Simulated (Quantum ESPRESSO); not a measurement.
# Collinear magnetic orders of CsCo2S2 with Quantum ESPRESSO, part 2 of 3

Does CsCo2S2 prefer parallel or opposed moments, or none?

Quantum ESPRESSO 7.5; PBE; plane waves with GBRV 1.5 PBE potentials, no spin-orbit coupling.

So far, absolute magnetization (μB): step 2 (run 1, typed as ferro ++) 4.36.

## Step 3: Run 2, typed as antiferro +−

pw.in reads:

```
&CONTROL
  calculation = 'scf'
  prefix = 'pwscf'
  outdir = './tmp'
  pseudo_dir = './pseudo'
  disk_io = 'nowf'
/
&SYSTEM
  ibrav = 0
  nat = 5
  ntyp = 4
  ecutwfc = 40
  ecutrho = 280
  nbnd = 37
  occupations = 'smearing'
  smearing = 'fd'
  degauss = 0.00734986
  nspin = 2
  starting_magnetization(1) = 0
  starting_magnetization(2) = 0.1765
  starting_magnetization(3) = -0.1765
  starting_magnetization(4) = 0
/
&ELECTRONS
  conv_thr = 1d-08
  electron_maxstep = 150
  mixing_beta = 0.3
/
ATOMIC_SPECIES
Cs    132.9055 cs_pbe_v1.uspp.F.UPF
Co1    58.9332 co_pbe_v1.2.uspp.F.UPF
Co2    58.9332 co_pbe_v1.2.uspp.F.UPF
S      32.0600 s_pbe_v1.4.uspp.F.UPF
CELL_PARAMETERS angstrom
  -1.8828744169    1.8828744169    7.3679823792
   1.8828744169   -1.8828744169    7.3679823792
   1.8828744169    1.8828744169   -7.3679823792
ATOMIC_POSITIONS crystal
Cs      0.0000000000    0.0000000000    0.0000000000
Co1     0.7500000000    0.2500000000    0.5000000000
Co2     0.2500000000    0.7500000000    0.5000000000
S       0.3434561400    0.3434561400    0.0000000000
S       0.6565438600    0.6565438600    0.0000000000
K_POINTS automatic
8 8 8 0 0 0
```

Launch:

```sh
> OMP_NUM_THREADS=1 mpirun -n 4 pw.x -nk 4 -in pw.in > pw.out
```

The log of the run:

```text
[banner, memory and clock lines left out]
Program PWSCF v.7.5 starts

     Message from routine setup:
     using ibrav=0 with symmetry is DISCOURAGED, use correct ibrav instead

     bravais-lattice index     =            0
     lattice parameter (alat)  =      14.8048  a.u.
     unit-cell volume          =     705.0954 (a.u.)^3
     number of atoms/cell      =            5
     number of atomic types    =            4
     number of electrons       =        55.00
     number of Kohn-Sham states=           37
     kinetic-energy cutoff     =      40.0000  Ry
     charge density cutoff     =     280.0000  Ry
     scf convergence threshold =      1.0E-08
     mixing beta               =       0.3000
     number of iterations used =            8  plain     mixing
     Exchange-correlation=  SLA  PW   PBX  PBC
                           (   1   4   3   4   0   0   0)

     celldm(1)=  14.804843  celldm(2)=   0.000000  celldm(3)=   0.000000
     celldm(4)=   0.000000  celldm(5)=   0.000000  celldm(6)=   0.000000

     crystal axes: (cart. coord. in units of alat)
               a(1) = (  -0.240335   0.240335   0.940467 )
               a(2) = (   0.240335  -0.240335   0.940467 )
               a(3) = (   0.240335   0.240335  -0.940467 )

     reciprocal axes: (cart. coord. in units 2 pi/alat)
               b(1) = (  0.000000  2.080432  0.531651 )
               b(2) = (  2.080432  0.000000  0.531651 )
               b(3) = (  2.080432  2.080432  0.000000 )

     PseudoPot. # 1 for Cs read from file:
     cs_pbe_v1.uspp.F.UPF
     Pseudo is Ultrasoft + core correction, Zval =  9.0

     PseudoPot. # 2 for Co read from file:
     co_pbe_v1.2.uspp.F.UPF
     Pseudo is Ultrasoft + core correction, Zval = 17.0

     PseudoPot. # 3 for Co read from file:
     co_pbe_v1.2.uspp.F.UPF
     Pseudo is Ultrasoft + core correction, Zval = 17.0

     PseudoPot. # 4 for S  read from file:
     s_pbe_v1.4.uspp.F.UPF
     Pseudo is Ultrasoft + core correction, Zval =  6.0

     atomic species   valence    mass     pseudopotential
     Cs                9.00   132.90550     Cs( 1.00)
     Co1              17.00    58.93320     Co( 1.00)
     Co2              17.00    58.93320     Co( 1.00)
     S                 6.00    32.06000     S ( 1.00)

     Starting magnetic structure
     atomic species   magnetization
     Cs              0.000
     Co1             0.176
     Co2            -0.176
     S               0.000

      8 Sym. Ops. (no inversion) found

   Cartesian axes

     site n.     atom                  positions (alat units)
         1        Cs     tau(   1) = (   0.0000000   0.0000000   0.0000000  )
         2        Co1    tau(   2) = (   0.0000000   0.2403347   0.4702336  )
         3        Co2    tau(   3) = (   0.2403347   0.0000000   0.4702336  )
         4        S      tau(   4) = (  -0.0000000   0.0000000   0.6460184  )
         5        S      tau(   5) = (  -0.0000000  -0.0000000   1.2349159  )

     number of k points=    59  Fermi-Dirac smearing, width (Ry)=  0.0073
                       cart. coord. in units 2pi/alat
        k(    1) = (   0.0000000   0.0000000   0.0000000), wk =   0.0019531
        k(    2) = (   0.2600540   0.2600540   0.0000000), wk =   0.0078125
        k(    3) = (   0.5201081   0.5201081   0.0000000), wk =   0.0078125
        k(    4) = (   0.7801621   0.7801621   0.0000000), wk =   0.0078125
        k(    5) = (  -1.0402162  -1.0402162   0.0000000), wk =   0.0039062
        [... 54 further k-points ...]

     Dense  grid:    55763 G-vectors     FFT dimensions: (  80,  80,  80)

     Smooth grid:    24077 G-vectors     FFT dimensions: (  60,  60,  60)

     Check: negative core charge=   -0.000016
     Generating pointlists ...
     new r_m :   0.1855 (alat units)  2.7463 (a.u.) for type    1
     new r_m :   0.1228 (alat units)  1.8184 (a.u.) for type    2
     new r_m :   0.1228 (alat units)  1.8184 (a.u.) for type    3
     new r_m :   0.1228 (alat units)  1.8184 (a.u.) for type    4

     Initial potential from superposition of free atoms

     starting charge      52.9605, renormalised to      55.0000
     Starting wfcs are   47 randomized atomic wfcs

     Self-consistent Calculation

     iteration #  1     ecut=    40.00 Ry     beta= 0.30
     Davidson diagonalization with overlap
     ethr =  1.00E-02,  avg # of iterations =  3.9

     total energy              =    -703.83124971 Ry
     estimated scf accuracy    <      13.36643069 Ry

     total magnetization       =    -0.00 Bohr mag/cell
     absolute magnetization    =     4.63 Bohr mag/cell

     iteration #  2     ecut=    40.00 Ry     beta= 0.30
     Davidson diagonalization with overlap
     ethr =  1.00E-02,  avg # of iterations =  3.0

     total energy              =    -706.55857136 Ry
     estimated scf accuracy    <      23.60961085 Ry

     total magnetization       =    -0.00 Bohr mag/cell
     absolute magnetization    =     0.40 Bohr mag/cell

     [... further iterations left out ...]

     iteration # 22     ecut=    40.00 Ry     beta= 0.30
     Davidson diagonalization with overlap
     ethr =  6.32E-11,  avg # of iterations =  3.3

     total energy              =    -708.42814709 Ry
     estimated scf accuracy    <       0.00000001 Ry

     total magnetization       =    -0.00 Bohr mag/cell
     absolute magnetization    =     2.01 Bohr mag/cell

     iteration # 23     ecut=    40.00 Ry     beta= 0.30
     Davidson diagonalization with overlap
     ethr =  2.36E-11,  avg # of iterations =  2.1

     Magnetic moment per site  (integrated on atomic sphere of radius R)
     atom   1 (R=0.185)  charge=  7.4220  magn= -0.0000
     atom   2 (R=0.123)  charge= 15.2041  magn=  0.9248
     atom   3 (R=0.123)  charge= 15.2040  magn= -0.9253
     atom   4 (R=0.123)  charge=  3.8873  magn= -0.0000
     atom   5 (R=0.123)  charge=  3.8873  magn= -0.0000

     End of self-consistent calculation

     Number of k-points >= 100: set verbosity='high' to print the bands.

     the Fermi energy is     9.8515 ev

!    total energy              =    -708.42814710 Ry
     estimated scf accuracy    <          5.3E-09 Ry
     smearing contrib. (-TS)   =      -0.01827349 Ry
     internal energy E=F+TS    =    -708.40987360 Ry

     The total energy is F=E-TS. E is the sum of the following terms:
     one-electron contribution =    -713.93186906 Ry
     hartree contribution      =     379.69308575 Ry
     xc contribution           =    -112.53717317 Ry
     ewald contribution        =    -261.63391712 Ry

     total magnetization       =    -0.00 Bohr mag/cell
     absolute magnetization    =     2.01 Bohr mag/cell

     convergence has been achieved in  23 iterations
```

Elapsed: 4.5 min, on 4 MPI ranks of Arm Neoverse V2, shared host; peak memory 1.1 GiB; 18 min of CPU time.

Spin moment in the atom's sphere by atom:

| atom | spin moment in the atom's sphere (μB) |
| --- | --- |
| Cs1 | 0.000 |
| Co2 | 0.925 |
| Co3 | -0.925 |
| S4 | 0.000 |
| S5 | 0.000 |

Read from the output:

| Quantity | Value |
| --- | --- |
| smearing term TS | 0.2486 eV |
| magnetization | 0 μB |
| absolute magnetization | 2.01 μB |
| final state | antiferromagnetic |

Spin density in the ac plane of the conventional cell at fractional y = 0.000, with atoms of Cs and Co and S within 0.2 Å of it.

Ten even steps from '0' (-1.8 e/Å³) to '9' (1.8 e/Å³), each cell a mean:
```
55555555555555
55555555555555
55555555555555
55555555555555
55555555555555
55555589755555
55555577655555
55445555554445
55555555555555
55555555555555
55555555555555
55555555555555
55555555555555
55555555555555
55555555555555
55555555555555
55555444445555
55554410244555
55544422344455
55554444445555
55555555555555
55555555555555
55555555555555
55555555555555
```
Columns run along a (3.8 Å), rows up along c (14.7 Å), edges of the conventional cell, whose origin can differ from the input's. Atoms in or near the plane, at fractional coordinates: Cs at (0.00, 0.00), Co at (0.50, 0.75), Co at (0.50, 0.25), S at (0.00, 0.34), S at (0.00, 0.66).

Valence density in the ac plane of the conventional cell at fractional y = 0.000, with atoms of Cs and Co and S within 0.2 Å of it. It is the smooth field of the valence electrons, not physical close to the nuclei.

Values in e/Å³, 24 rows by 14 columns, each cell a mean:
```
 1  1  1  1  0  0  0  0  0  0  1  1  1  1
 1  1  0  0  0  0  0  0  0  0  0  0  1  1
 0  0  0  0  0  0  0  0  0  0  0  0  0  0
 0  0  0  0  0  0  0  0  0  0  0  0  0  0
 0  0  0  0  0  1  1  2  1  0  0  0  0  0
 0  0  0  0  1  7 22 30 15  3  1  0  0  0
 1  1  0  0  1  4 13 18  9  2  1  0  0  1
 1  1  1  1  0  0  1  1  0  0  1  1  1  1
 1  1  1  1  0  0  0  0  0  0  0  1  1  1
 1  1  0  0  0  0  0  0  0  0  0  0  1  1
 0  0  0  0  0  0  0  0  0  0  0  0  0  0
 0  0  0  0  0  0  0  0  0  0  0  0  0  0
 0  0  0  0  0  0  0  0  0  0  0  0  0  0
 0  0  0  0  0  0  0  0  0  0  0  0  0  0
 1  1  1  0  0  0  0  0  0  0  0  0  1  1
 1  1  1  1  0  0  0  0  0  0  0  1  1  1
 1  1  1  1  0  1  1  2  1  1  1  1  1  1
 0  0  0  0  1  7 22 30 15  3  1  0  0  0
 0  0  0  0  1  4 13 18  9  2  0  0  0  0
 0  0  0  0  0  0  0  1  0  0  0  0  0  0
 0  0  0  0  0  0  0  0  0  0  0  0  0  0
 0  0  0  0  0  0  0  0  0  0  0  0  0  0
 1  1  1  0  0  0  0  0  0  0  0  1  1  1
 1  1  1  1  0  0  0  0  0  0  1  1  1  1
```
Columns run along a (3.8 Å), rows up along c (14.7 Å), edges of the conventional cell, whose origin can differ from the input's. Atoms in or near the plane, at fractional coordinates: Cs at (0.00, 0.00), Co at (0.50, 0.75), Co at (0.50, 0.25), S at (0.00, 0.34), S at (0.00, 0.66).

## Step 4: Start 3: no spin polarisation

pw.in reads:

```
&CONTROL
  calculation = 'scf'
  prefix = 'pwscf'
  outdir = './tmp'
  pseudo_dir = './pseudo'
  disk_io = 'nowf'
/
&SYSTEM
  ibrav = 0
  nat = 5
  ntyp = 3
  ecutwfc = 40
  ecutrho = 280
  nbnd = 37
  occupations = 'smearing'
  smearing = 'fd'
  degauss = 0.00734986
/
&ELECTRONS
  conv_thr = 1d-08
  electron_maxstep = 150
  mixing_beta = 0.3
/
ATOMIC_SPECIES
Cs    132.9055 cs_pbe_v1.uspp.F.UPF
Co     58.9332 co_pbe_v1.2.uspp.F.UPF
S      32.0600 s_pbe_v1.4.uspp.F.UPF
CELL_PARAMETERS angstrom
  -1.8828744169    1.8828744169    7.3679823792
   1.8828744169   -1.8828744169    7.3679823792
   1.8828744169    1.8828744169   -7.3679823792
ATOMIC_POSITIONS crystal
Cs      0.0000000000    0.0000000000    0.0000000000
Co      0.7500000000    0.2500000000    0.5000000000
Co      0.2500000000    0.7500000000    0.5000000000
S       0.3434561400    0.3434561400    0.0000000000
S       0.6565438600    0.6565438600    0.0000000000
K_POINTS automatic
8 8 8 0 0 0
```

The log of the run:

```text
     [... lines left out ...]
Program PWSCF v.7.5 starts
     [... lines left out ...]
     number of atoms/cell      =            5
     [... lines left out ...]
     number of electrons       =        55.00
     number of Kohn-Sham states=           37
     kinetic-energy cutoff     =      40.0000  Ry
     charge density cutoff     =     280.0000  Ry
     scf convergence threshold =      1.0E-08
     [... lines left out ...]
     16 Sym. Ops., with inversion, found
     [... lines left out ...]
     number of k points=    59  Fermi-Dirac smearing, width (Ry)=  0.0073
     [... lines left out ...]
     iteration # 13     ecut=    40.00 Ry     beta= 0.30
     [... lines left out ...]
     the Fermi energy is     9.8201 ev
!    total energy              =    -708.42642400 Ry
     estimated scf accuracy    <          4.9E-09 Ry
     smearing contrib. (-TS)   =      -0.01778418 Ry
     [... lines left out ...]
     convergence has been achieved in  13 iterations
```

Wall time 86 s (4 MPI ranks); peak memory 0.68 GiB; 5.7 min of CPU time.

Numbers from this step:

- smearing term TS: 0.2420 eV
- final state: non-magnetic (no spin polarisation)

## Step 5: Energies of the orders

An order is kept where moments of 0.15 μB or more survive with the typed signs; meshes match where a doubled cell samples the same k points as the first cell.

Orders:

| start | final state | typed order kept | energy over the lowest (meV a seeded atom) | largest site moment (μB) | net moment (μB a cell of the first run) | mesh matched | CPU time (s) |
| --- | --- | --- | --- | --- | --- | --- | --- |
| ferro ++ | ferromagnetic | yes | 0 | 1.856 | 4.228 | yes | 793.3 |
| antiferro +- | antiferromagnetic | yes | 123.9 | 0.9253 | 5.24e-4 | yes | 1091 |
| no spin polarisation | non-magnetic | - | 135.6 | 0 | 0 | yes | 341.9 |

## Step 6: The lowest state again, with its states saved

Changes to pw.in since step 4:

```diff
@@ -5,3 +5,3 @@
   pseudo_dir = './pseudo'
-  disk_io = 'nowf'
+  disk_io = 'low'
 /
@@ -9,2 +9,3 @@
   ibrav = 0
+  celldm(1) = 8
   nat = 5
@@ -13,3 +14,3 @@
   ecutrho = 280
-  nbnd = 37
+  nbnd = 44
   occupations = 'smearing'
@@ -17,2 +18,6 @@
   degauss = 0.00734986
+  nspin = 2
+  starting_magnetization(1) = 0
+  starting_magnetization(2) = 0.1765
+  starting_magnetization(3) = 0
 /
@@ -27,6 +32,6 @@
 S      32.0600 s_pbe_v1.4.uspp.F.UPF
-CELL_PARAMETERS angstrom
-  -1.8828744169    1.8828744169    7.3679823792
-   1.8828744169   -1.8828744169    7.3679823792
-   1.8828744169    1.8828744169   -7.3679823792
+CELL_PARAMETERS alat
+  -0.4447646218757    0.4447646218757    1.7404335984696
+   0.4447646218757   -0.4447646218757    1.7404335984696
+   0.4447646218757    0.4447646218757   -1.7404335984696
 ATOMIC_POSITIONS crystal
```

The log of the run:

```text
     [... lines left out ...]
Program PWSCF v.7.5 starts
     [... lines left out ...]
     number of atoms/cell      =            5
     [... lines left out ...]
     number of electrons       =        55.00
     number of Kohn-Sham states=           44
     kinetic-energy cutoff     =      40.0000  Ry
     charge density cutoff     =     280.0000  Ry
     scf convergence threshold =      1.0E-08
     [... lines left out ...]
     16 Sym. Ops., with inversion, found
     [... lines left out ...]
     number of k points=    59  Fermi-Dirac smearing, width (Ry)=  0.0073
     [... lines left out ...]
     iteration # 15     ecut=    40.00 Ry     beta= 0.30
     [... lines left out ...]
     Magnetic moment per site  (integrated on atomic sphere of radius R)
     atom   1 (R=0.343)  charge=  7.4212  magn=  0.0190
     atom   2 (R=0.227)  charge= 15.1758  magn=  1.8557
     atom   3 (R=0.227)  charge= 15.1758  magn=  1.8557
     atom   4 (R=0.227)  charge=  3.9164  magn=  0.1458
     atom   5 (R=0.227)  charge=  3.9164  magn=  0.1458
     [... lines left out ...]
     the Fermi energy is     9.5852 ev
!    total energy              =    -708.44636147 Ry
     estimated scf accuracy    <          3.8E-09 Ry
     smearing contrib. (-TS)   =      -0.01060175 Ry
     [... lines left out ...]
     total magnetization       =     4.23 Bohr mag/cell
     absolute magnetization    =     4.36 Bohr mag/cell
     convergence has been achieved in  15 iterations
```

It took 3.6 min on 4 MPI ranks; peak memory 0.87 GiB.

Read from the output:

```
smearing term TS       : 0.1442 eV
magnetization          : 4.228 μB
absolute magnetization : 4.359 μB
final state            : ferromagnetic
largest moment         : 1.856 μB
```

[end of part 2 of 3]

[Logs and program files are shortened in this print: banners, set-up blocks, solver, clock and traceback lines can be left out without a mark of their own.]

[Logs are printed without paths, hosts, clocks, repeated set-up lines and the standing remarks that a program may print on its own settings, such as how far it seeks lower states.]

[Hosts, paths, dates, database ids (printed as entryN), source tags and the programs' standing remarks are cut or masked in the printed files.]

[Where a cell is said to come from a database of computed structures, the database is the Materials Project.]
